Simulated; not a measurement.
# The (100) face of CsCl-type SrCd (6-atom slab): surface electronic structure, part 2 of 5

How far below the vacuum do the levels of the (100) face of CsCl-type SrCd (6-atom slab) lie, and where along the normal do they sit?

DFT, PBEsol, plane-wave PAW, default files, scalar-relativistic (the session's first sound run).

So far, work function, upper face (eV): step 2 (relaxation) 3.73.

### 3. Layer-resolved bands, DOS and potential

This is the main run. States are solved along the surface zone's path and weighed by where they lie along the normal, since photoemission sees the top layers.

File input.yaml:

```yaml
crystal:
  lattice:
    - [4.003, 0.0, 0.0]
    - [0.0, 4.003, 0.0]
    - [0.0, 0.0, 23.0075]
  atoms:
    - { symbol: Cd, position: [1.0, 1.0, 0.7125519514] }
    - { symbol: Sr, position: [0.5, 0.5, 0.6297384911] }
    - { symbol: Cd, position: [1.0, 1.0, 0.5427623392] }
    - { symbol: Sr, position: [0.5, 0.5, 0.456503314] }
    - { symbol: Cd, position: [1.0, 1.0, 0.369509942] }
    - { symbol: Sr, position: [0.5, 0.5, 0.282516571] }
kpoints:
  mp_grid: { grid: [10, 10, 1] }
scf:
  occupations: { method: fermi_dirac, width: 0.05 }
  n_extra_bands: 13
hamiltonian:
  xc: pbesol
  pseudopotentials: { kind: paw }
output:
  forces: true
  write_potential: true
  volumetric_format: []
  efg: { contact_densities: true }
  dos:
    projected: true
    de: 0.05
    e_range: [-30, 12]
    method: { smearing: { sigma: 0.15, scheme: gaussian } }
  eigenstates:
    kpoints:
      - [0.5, 0.5, 0.0]
      - [0.475, 0.475, 0.0]
      - [0.45, 0.45, 0.0]
      - [0.425, 0.425, 0.0]
      - [0.4, 0.4, 0.0]
      - [0.375, 0.375, 0.0]
      # [... 40 more points ...]
      - [0.5, 0.42857143, 0.0]
      - [0.5, 0.46428571, 0.0]
    e_range: [-8.0, 4.0]
    unfold:
      supercell_matrix: [[1, 0, 0], [0, 1, 0], [0, 0, 1]]
      layers:
        axis: 3
        edges: [0.10866, 0.413007, 0.413107, 0.58615, 0.58625, 0.886408]
efield:
  axis: 3
  dipole_correction: true
```

The run is started by

```sh
dft run input.yaml --threads 4 --pin off --max-ram 8192MiB --backend cpu --events-out ev --progress --plain --runs-dir out
```

Numbers of over 12 decimals in the logs are rounded to 6 here.

What it wrote:

```text
[...]
Sr, Cd: output.efg is read without spin–orbit coupling, which moves field gradients at and beside such atoms by some per cent and up to a factor of two; PAW files take it under magnetization.noncollinear and magnetization.spin_orbit
[...]
Crystal: 6 atoms, lattice volume = 368.672 Å³
Basis set: ecut = 420 eV, 7181 PW (Γ), exchange–correlation on 54×54×320 points (8 copies of the dense FFT grid, shifted against one another)
Bands: 58, of which v1, the nominal top of the filled ones, is band 45 counted from 1 (44 counted from 0)
Symmetry: 8 space group operations
[...]
k-points: 21 of 100
[...]
SCF iter   1: F=—  HF=-35029.290645 eV  |F-HF|=—  |Δ(HF+E_count)|=         —  Δρ=2.23e-3  dr2=1.19e-1  ethr=1.77e-3  p=-0.093 e·Å  D=-4.57e-2 V/Å  ΔV_dip=1.05 eV  dr2_dipole=2.50e-3  V_vac-E_F(+/−)=3.83/2.79 eV  ⟨swp⟩=11.1  Hψ=6190  notcnv=0  defer=19
[...]
SCF iter   9: F=-35029.287796 eV  HF=-35029.287796 eV  |F-HF|=7.35e-8  |Δ(HF+E_count)|=   3.52e-8  Δρ=2.42e-6  dr2=4.75e-8  ethr=1.11e-10  p=-0.085 e·Å  D=-4.15e-2 V/Å  ΔV_dip=0.95 eV  dr2_dipole=2.98e-8  V_vac-E_F(+/−)=3.74/2.78 eV  ⟨swp⟩=19.9  Hψ=10024  notcnv=0
[...]
SCF 1 converged in 9 iterations: F = -35029.287796 eV  dr2 = 4.75e-8
[...]
NSCF: frozen V_eff on 48 k-points
efield: sawtooth ramp at fractional position 0.9475 (kept from the solve that this one continues, or follows in the run), width 0.1000; the density the first Hamiltonian is built on has a dipole p = -0.085 e·Å; the dipole correction subtracts the counter field D = -4.15e-2 V/Å, which shifts the + side's vacuum level by +0.95 eV against the − side's; the planar-averaged density in the ramp window peaks in size at 1.7e-4 e/Å³
[...]
SCF converged after 9 iterations
Free energy (F): -35029.287796 eV
[...]
Internal energy: -35029.250232 eV  (E = F + TS)
E sigma→0 (E₀):  -35029.269014 eV
Entropy (-TS):   -0.037564 eV (-6.261 meV/atom)
Fermi energy:    3.324117 eV
Dipole field:    D = -0.041310 V/Å  (p = -0.084165 e·Å, saw-weighted, corrected)
Work function:   Φ+ = 3.7375 eV   Φ− = 2.7853 eV (in doubt: plateau slope 1.6e-2 eV/Å)
[...]
--- Forces (eV/Å), atoms counted from 1 ---
  atom   1  Cd     0.00000000     0.00000000     0.00140325
  atom   2  Sr     0.00000000     0.00000000    -0.03270856
  atom   3  Cd     0.00000000     0.00000000    -0.03385511
  atom   4  Sr     0.00000000     0.00000000     0.00314380
  atom   5  Cd    -0.00000000     0.00000000    -0.13154447
  atom   6  Sr     0.00000000     0.00000000     0.19365446
  max |Σ_I F_I| component: 9.34e-5 eV/Å
--- PAW observables at the nuclei: V_zz in 10²¹ V/m², potentials from the cell's mean, atoms counted from 1 ---
  atom   1  Cd V_zz =    +4.056858   η = 0.0000   by run symmetry: allowed
            electrostatic potential = -7698.574692 V   contact ρ = 1034473.739819 e/Å³
  atom   2  Sr V_zz =    -0.805220   η = 0.0000   by run symmetry: allowed
            electrostatic potential = -5502.384353 V   contact ρ = 400396.878171 e/Å³
  atom   3  Cd V_zz =    +0.350421   η = 0.0000   by run symmetry: allowed
            electrostatic potential = -7698.754566 V   contact ρ = 1034455.931482 e/Å³
  atom   4  Sr V_zz =    +0.807364   η = 0.0000   by run symmetry: allowed
            electrostatic potential = -5502.545627 V   contact ρ = 400395.892917 e/Å³
  atom   5  Cd V_zz =    -1.487478   η = 0.0000   by run symmetry: allowed
            electrostatic potential = -7698.802642 V   contact ρ = 1034456.873076 e/Å³
  atom   6  Sr V_zz =    +3.834339   η = 0.0000   by run symmetry: allowed
            electrostatic potential = -5501.707167 V   contact ρ = 400401.196927 e/Å³
--- Band table (eV; the first three rows and the last of 21) ---
  k-point 0: bands = [... 41 lower, -0.6683, 1.2164, 2.5174, 3.6683, 4.3602, 4.4495, 4.6268, 4.9156, ... 9 higher]
  k-point 1: bands = [... 41 lower, -0.6007, 1.3333, 2.5953, 3.7276, 4.3732, 4.4297, 4.5523, 4.9047, ... 9 higher]
  k-point 2: bands = [... 41 lower, -0.4116, 1.6718, 2.7981, 3.7587, 3.9324, 4.1546, 4.5553, 4.7011, ... 9 higher]
  k-point 20: bands = [... 41 lower, 1.9074, 2.6295, 2.6295, 2.9774, 2.9774, 3.3932, 3.6008, 3.6008, ... 9 higher]
```

It took 41 s on 4 threads of Arm Neoverse V2, shared host; peak memory 1.3 GiB.

Reading the cycles: dr2 is the Hartree energy of the density residual (eV), the measure of convergence; HF is the Harris–Foulkes estimate of the energy, which meets the free energy F at convergence.

Numbers from this step:

```yaml
free_energy: -35029.2878 eV
energy_at_zero_smearing: -35029.2690 eV
smearing_term_ts: 0.03756 eV
fermi_energy: 3.324 eV
zero_of_energy: Fermi level
share_of_occupied_states_in_no_projected_shell: 0.0502 of the occupied states in the window
dos_at_the_fermi_level: 4.434 states/eV/cell
work_function_upper_face: 3.739 eV
work_function_lower_face: 2.782 eV
```

A(k,E), total over k along the path and E. Zero: Fermi level.

Values in eV⁻¹, 12 rows by 16 columns, each cell a mean:
```
0.7 2.5 4.0 4.2 4.0 4.1 3.9 4.2 4.9 3.9 2.0 1.7 2.1 3.2 2.3 0.7
3.8 3.2 3.6 3.4 3.7 3.8 3.1 3.3 2.6 3.0 4.4 4.8 4.6 4.1 3.7 3.8
1.3 2.1 2.2 3.2 4.2 3.5 3.4 3.5 3.4 2.6 2.5 2.8 2.5 2.0 1.7 1.3
3.6 3.2 4.1 3.7 1.2 1.1 1.1 1.1 1.7 2.1 2.0 1.8 2.2 2.7 3.2 3.6
3.5 3.0 1.6 1.1 0.9 1.0 1.1 1.0 1.1 2.2 1.6 1.0 1.0 1.7 2.9 3.5
1.1 0.8 0.1 0.2 0.9 1.0 0.8 0.9 1.0 0.5 1.4 1.4 1.6 1.1 0.9 1.1
1.6 1.5 1.2 0.3 0.1 0.2 0.4 0.2 0.1 0.1 0.6 1.5 1.3 1.7 1.6 1.6
0.5 1.0 1.8 1.5 1.0 0.9 0.7 0.8 1.0 1.4 2.3 2.2 2.0 1.4 0.9 0.5
0.0 0.0 0.2 1.3 1.4 1.0 0.8 0.9 1.2 1.6 0.5 0.1 0.1 0.1 0.0 0.0
0.0 0.0 0.0 0.1 0.7 1.2 1.6 1.4 1.0 0.2 0.0 0.0 0.0 0.0 0.0 0.0
0.0 0.0 0.0 0.0 0.0 0.1 0.1 0.1 0.0 0.0 0.0 0.0 0.0 0.0 0.0 0.0
0.0 0.0 0.0 0.0 0.0 0.0 0.0 0.0 0.0 0.0 0.0 0.0 0.0 0.0 0.0 0.0
```
Columns: k along the path (Å⁻¹) from 0 to 2.68; rows upwards: E (eV) from -7.7 to 3.39.

A(k,E), top over k along the path and E. Zero: Fermi level.

Ten even steps from '_' (0.00 eV⁻¹) to '@' (3.16 eV⁻¹), each cell a mean:
```
____::::::--::::--==**--::--====++==::________..::----..____
__....::==----==++++--==++++==++****##++----==++++==::....__
......::::::--::::----::::::--::::::--++****++++++++--::....
::::..::==--::==++--........::::..__....--==--..____--....::
____::--..::++++----========------::..::......::::____::____
::======++==----::....______..::----::............::::::--::
@@##==::------..________..______..::--::............--**%%@@
::::==--::..__..::..__________....::::..::::::----====::::::
..__________________..::::::..______....________......____..
....__________________________________............______....
__..::______________..______..________________..______::..__
......::..______________________________________..::::......
::::::..::::..________________________::--====----::::::::::
____....::..::::..______________..::::::::::::::......______
__________........::::::::::::::........____________________
____________....::..__________..::....______________________
________________....::::::::::....__________________________
__________________..............____________________________
____________________________________________________________
____________________________________________________________
____________________________________________________________
____________________________________________________________
```
Columns: k along the path (Å⁻¹) from 0 to 2.68; rows upwards: E (eV) from -7.7 to 3.39.

A(k,E), middle over k along the path and E. Zero: Fermi level.

Values in eV⁻¹, 12 rows by 16 columns, each cell a mean:
```
0.14 0.70 1.33 1.37 1.06 0.75 0.73 0.86 1.19 1.00 0.42 0.35 0.54 1.19 0.80 0.15
0.60 0.69 0.84 0.76 1.02 1.49 1.40 1.34 0.94 1.03 1.38 1.38 1.27 0.89 0.74 0.59
0.39 0.35 0.28 0.59 1.33 0.94 0.82 0.91 0.91 0.59 0.53 0.65 0.57 0.49 0.28 0.39
0.83 0.86 1.35 1.39 0.32 0.25 0.26 0.26 0.53 0.52 0.55 0.52 0.63 0.72 0.84 0.82
1.49 1.24 0.65 0.33 0.19 0.19 0.19 0.19 0.22 0.73 0.44 0.30 0.29 0.54 1.23 1.51
0.41 0.27 0.05 0.05 0.26 0.29 0.23 0.27 0.29 0.16 0.47 0.37 0.56 0.46 0.33 0.41
0.46 0.38 0.35 0.10 0.03 0.04 0.10 0.07 0.03 0.04 0.18 0.48 0.35 0.45 0.40 0.47
0.22 0.45 0.61 0.38 0.35 0.32 0.24 0.29 0.34 0.40 0.71 0.81 0.75 0.59 0.41 0.22
0.01 0.02 0.10 0.54 0.34 0.18 0.19 0.18 0.22 0.55 0.22 0.04 0.03 0.02 0.02 0.01
0.01 0.01 0.01 0.03 0.34 0.52 0.55 0.54 0.45 0.08 0.01 0.01 0.01 0.01 0.01 0.01
0.00 0.00 0.01 0.01 0.01 0.03 0.05 0.04 0.02 0.01 0.01 0.01 0.01 0.00 0.00 0.00
0.00 0.00 0.00 0.00 0.01 0.01 0.01 0.01 0.01 0.00 0.00 0.00 0.00 0.00 0.00 0.00
```
Columns: k along the path (Å⁻¹) from 0 to 2.68; rows upwards: E (eV) from -7.7 to 3.39.

A(k,E), bottom over k along the path and E. Zero: Fermi level.

Ten even steps from '0' (0.00 eV⁻¹) to '9' (3.66 eV⁻¹), each cell a mean:
```
002344553222223311111111001100
123333332333433456533333343221
987777643443233212244555445689
343112234211111234423332457543
112310114666666533454344431111
000033574321112442223543210000
110246410011111011112222223211
568742011100000122111100112465
321001210011111001310000123323
100000012000000022122222110001
000000000121112200011011100000
211000000000000000000100000112
012210000000000000000001122110
000121000000000000013333210000
000001210000000001210000000000
000000112100000121100000000000
000000001122222110000000000000
000000000011011000000000000000
000000000000000000000000000000
000000000000000000000000000000
000000000000000000000000000000
000000000000000000000000000000
```
Columns: k along the path (Å⁻¹) from 0 to 2.68; rows upwards: E (eV) from -7.7 to 3.39.

Peaks of A(k,E) at the labelled points: for each region the eleven nearest the zero at most, each over 6 % of that point's highest, and the highest may be left out; weight and spread sum the levels within three half widths or 0.3 eV, so near peaks share levels. Peaks of the spectral function, the first 40 of 125 rows:

| point | weight on | E (eV) | A (1/eV) | weight near the peak | rms spread of levels (eV) |
| --- | --- | --- | --- | --- | --- |
| M | total | -3.04 | 4.096 | 1 | 0 |
| M | total | -2.48 | 4.126 | 1 | 0 |
| M | total | -1.42 | 4.188 | 1 | 0 |
| M | total | -0.7 | 8.491 | 2 | 0 |
| M | total | -0.34 | 8.628 | 2 | 0 |
| M | total | 0.08 | 5.455 | 3 | 0.098 |
| M | total | 0.28 | 8.699 | 3 | 0.098 |
| M | total | 1.36 | 4.301 | 1 | 0 |
| M | total | 1.8 | 4.507 | 1 | 0 |
| M | total | 2.28 | 11.19 | 3 | 0.023 |
| M | top | -3.04 | 1.559 | 0.382 | 0 |
| M | top | -2.48 | 1.5 | 0.365 | 0 |
| M | top | -1.42 | 1.157 | 0.278 | 0 |
| M | top | -0.7 | 0.92 | 0.194 | 0 |
| M | top | -0.34 | 1.529 | 0.33 | 0 |
| M | top | 0.28 | 7.39 | 2.176 | 0.078 |
| M | top | 1.36 | 0.454 | 0.085 | 0 |
| M | top | 1.8 | 1.694 | 0.408 | 0 |
| M | top | 2.3 | 1.21 | 0.289 | 0.003 |
| M | middle | -3.04 | 1.96 | 0.486 | 0 |
| M | middle | -2.48 | 0.725 | 0.167 | 0 |
| M | middle | -1.42 | 1.481 | 0.353 | 0 |
| M | middle | -0.7 | 3.917 | 0.936 | 0 |
| M | middle | -0.34 | 3.594 | 0.845 | 0 |
| M | middle | 0.06 | 1.5 | 0.496 | 0.1 |
| M | middle | 0.26 | 0.988 | 0.496 | 0.1 |
| M | middle | 1.36 | 1.652 | 0.399 | 0 |
| M | middle | 1.8 | 0.975 | 0.219 | 0 |
| M | middle | 2.3 | 1.318 | 0.331 | 0.018 |
| M | bottom | -3.04 | 0.575 | 0.132 | 0 |
| M | bottom | -2.48 | 1.899 | 0.468 | 0 |
| M | bottom | -1.42 | 1.55 | 0.369 | 0 |
| M | bottom | -0.7 | 3.648 | 0.868 | 0 |
| M | bottom | -0.34 | 3.501 | 0.825 | 0 |
| M | bottom | 0.06 | 1.431 | 0.327 | 0.041 |
| M | bottom | 1.36 | 2.192 | 0.515 | 0 |
| M | bottom | 1.8 | 1.834 | 0.372 | 0 |
| M | bottom | 2.26 | 9.064 | 2.373 | 0.019 |
| Γ | total | -5.02 | 4.051 | 1 | 0 |
| Γ | total | -4 | 3.996 | 1 | 0 |

The DOS has structure finer than the step of the table below, so its rows give means over 1 eV, whole bins alone (the curve runs from -20.5 to 3.12 eV). Peaks (eV: height): total -18.5: 18.2, -17.8: 30.2, -8.5: 69.5, 2.2: 10.6; Cd 4d -8.5: 69.3; Cd 5s -3.5: 3.21, -0.5: 0.588; Sr 5s -4.6: 0.697, -1.6: 1.37, -1.1: 1.72, -0.4: 2.02; Cd 5p* 1.2: 2.84, 2.2: 4.98.

* holds the states left over by the projection beside any projected weight of its own, shared among the starred shells. DOS against E, zero at the Fermi level; means over each step; 7 of 8 lines; values in states/eV/cell:

```
E (eV)   total    Cd 4d    Cd 5s    Sr 5s   Cd 5p*   Sr 4d*    Sr 5p
   -19    2.28   9.1e-4  0.00536  0.00423   1.4e-5        0        0
   -18    15.2   0.0132   0.0472   0.0323   1.5e-4        0        0
   -17   0.564   5.4e-4   6.0e-4  0.00101        0        0        0
   -16       0        0        0        0        0        0        0
   -15       0        0        0        0        0        0        0
   -14       0        0        0        0        0        0        0
   -13       0        0        0        0        0        0        0
   -12       0        0        0        0        0        0        0
   -11       0        0        0        0        0        0        0
   -10       0        0        0        0        0        0        0
    -9    17.8     17.8  0.00906   0.0236  0.00763  0.00759  0.00912
    -8    12.2     12.2  0.00832   0.0108  0.00555  0.00553  0.00625
    -7       0        0        0        0        0        0        0
    -6  0.0927        0   0.0412   0.0505   2.0e-4   1.7e-4   5.4e-4
    -5   0.955  0.00201    0.493    0.438  0.00391  0.00316   0.0141
    -4    2.19  0.00957     1.59    0.505   0.0243   0.0228   0.0382
    -3    2.40  0.00949     2.07    0.134   0.0842   0.0837   0.0185
    -2    1.09  0.00273    0.365    0.572   0.0768   0.0750  0.00338
    -1    2.67  0.00991    0.293     1.42    0.472    0.469  0.00857
     0    5.00  0.00951    0.288    0.858     1.92     1.92  0.00449
     1    5.46  0.00761    0.137    0.465     2.42     2.42  0.00206
     2    7.58  0.00605    0.181    0.368     3.51     3.51  0.00138
```

Simulated valence spectra by photon energy, shown to 13 eV, since a deeper line would dwarf them at some energies; the 100 % can be that line's tail at the edge; this run's widths, added to any smearing of the DOS itself: Gaussian 0.1 eV, Lorentzian 0.2 eV. Intensity against binding energy, zero at the Fermi level; values in % of the maximum within 13 eV:

```csv
binding energy (eV),21.2 eV,150 eV,400 eV,1486.7 eV,8047.8 eV
-1.0,0.265,0.275,0.0403,0.0439,0.175
-0.5,0.693,0.611,0.0664,0.0711,0.340
0.0,7.68,5.44,0.420,0.414,2.29
0.5,12.5,10.7,0.772,0.857,6.01
1.0,3.97,5.24,0.371,0.478,3.90
1.5,1.83,4.11,0.281,0.396,3.50
2.0,0.999,3.58,0.235,0.332,2.96
2.5,0.852,5.31,0.318,0.459,4.39
3.0,1.12,11.8,0.650,0.992,10.3
3.5,0.944,13.3,0.774,1.24,13.2
4.0,0.546,8.28,0.530,0.829,8.37
4.5,0.395,4.85,0.374,0.552,4.96
5.0,0.336,3.16,0.320,0.433,3.18
5.5,0.320,1.80,0.306,0.367,1.79
6.0,0.351,0.646,0.340,0.356,0.642
6.5,0.516,0.657,0.508,0.522,0.664
7.0,0.886,0.969,0.882,0.904,1.01
7.5,1.95,1.95,1.96,2.02,2.12
8.0,8.73,8.00,8.80,9.40,9.78
8.5,91.5,86.5,91.9,94.8,96.1
9.0,21.6,23.5,21.5,19.6,18.4
9.5,2.80,2.97,2.79,2.68,2.65
10.0,1.10,1.21,1.10,1.08,1.11
10.5,0.593,0.693,0.597,0.592,0.640
11.0,0.371,0.479,0.378,0.380,0.436
11.5,-,0.375,0.264,0.269,0.334
12.0,-,0.323,0.197,0.206,0.280
12.5,-,0.303,0.156,0.168,0.254
```

Maxima picked by a test of local sharpness, so broad peaks and shoulders can be missing; peaks within 0.45 eV of a curve's cut are left out. Valence peaks, by row:

```csv
photon energy (eV),binding energy (eV),height (% of the maximum within 13 eV),main shell,its share (%)
21.2,8.6,100,Cd 4d,99.77
21.2,0.3,14.61,Sr 4d*,86.56
150,18.4,45.31,Sr 4p,99.73
150,17.8,193.9,Sr 4p,99.74
150,8.6,100,Cd 4d,99.57
150,3.4,13.7,Cd 5s,92.03
150,0.35,11.77,Sr 4d*,49.64
400,18.45,6.873,Sr 4p,99.48
400,17.8,20.71,Sr 4p,99.56
400,8.6,100,Cd 4d,99.97
1487,18.45,14.82,Sr 4p,99.71
1487,17.8,33.73,Sr 4p,99.69
1487,8.55,100,Cd 4d,99.96
8048,18.45,59.65,Sr 4p,99.7
8048,17.8,114.4,Sr 4p,99.57
8048,8.55,100,Cd 4d,99.68
8048,3.45,13.47,Cd 5s,94.07
8048,0.4,6.178,Sr 5s,44.65
```

The planar mean, electrostatic potential oscillates, so the rows of the table below give means over windows of 1.94 Å about each position, cut where the curve ends. Its maxima inside the range that stand out by 2 % of the span (Å: eV): 7.6: -1.54, 9.5: -1.41, 11.5: -1.53, 13.4: -1.47, 15.5: -2.40, 21.7: 3.74. Its minima: 6.5: -14.1, 8.5: -3.85, 10.5: -13.7, 12.5: -3.86, 14.5: -13.9, 16.2: -4.01.

From the Fermi level. Planar mean, electrostatic potential against z; means over each step:

z (Å), planar mean, electrostatic potential (eV) and a bar from the least value:
```
     0.97        2.9 ############################
     2.91        2.7 ###########################
     4.85        0.8 ######################
     6.79       -7.5 
     8.73       -2.7 #############
    10.67       -7.3 #
    12.61       -2.7 #############
    14.55       -7.7 
    16.49       -2.3 ##############
    18.43        3.4 #############################
    20.37        3.7 ##############################
    22.31        3.6 ##############################
```

Window up to 3.1 eV. Shell moments, by row:

| element | shell | occupied states an atom | centre of occupied part (eV) | rms width of occupied part (eV) | centre up to the window's top (eV) | rms width up to the window's top (eV) |
| --- | --- | --- | --- | --- | --- | --- |
| Cd | 5s | 1.713 | -3.389 | 1.893 | -3 | 2.257 |
| Cd | 5p* | 0.5046 | -0.7985 | 1.135 | 1.451 | 1.289 |
| Cd | 4d | 9.987 | -8.543 | 0.3529 | -8.536 | 0.44 |
| Sr | 5s | 1.303 | -2.171 | 2.342 | -1.363 | 2.589 |
| Sr | 4p | 5.963 | -18 | 0.3509 | -18 | 0.3509 |
| Sr | 5p | 0.03402 | -4.192 | 2.172 | -3.915 | 2.446 |
| Sr | 4d* | 0.5018 | -0.7889 | 1.112 | 1.454 | 1.283 |

(Continued in part 3 of 5.)

[Logs are printed without paths, hosts, clocks, repeated set-up lines and the standing remarks that a program may print on its own settings, such as how far it seeks lower states.]

[Hosts, paths, dates, database ids (printed as entryN), source tags and the programs' standing remarks are cut or masked in the printed files.]

[Maps of the electrostatic potential energy from the program leave out the sawtooth potential of an applied field or a dipole correction, so their vacuum need not be flat; work functions include it.]
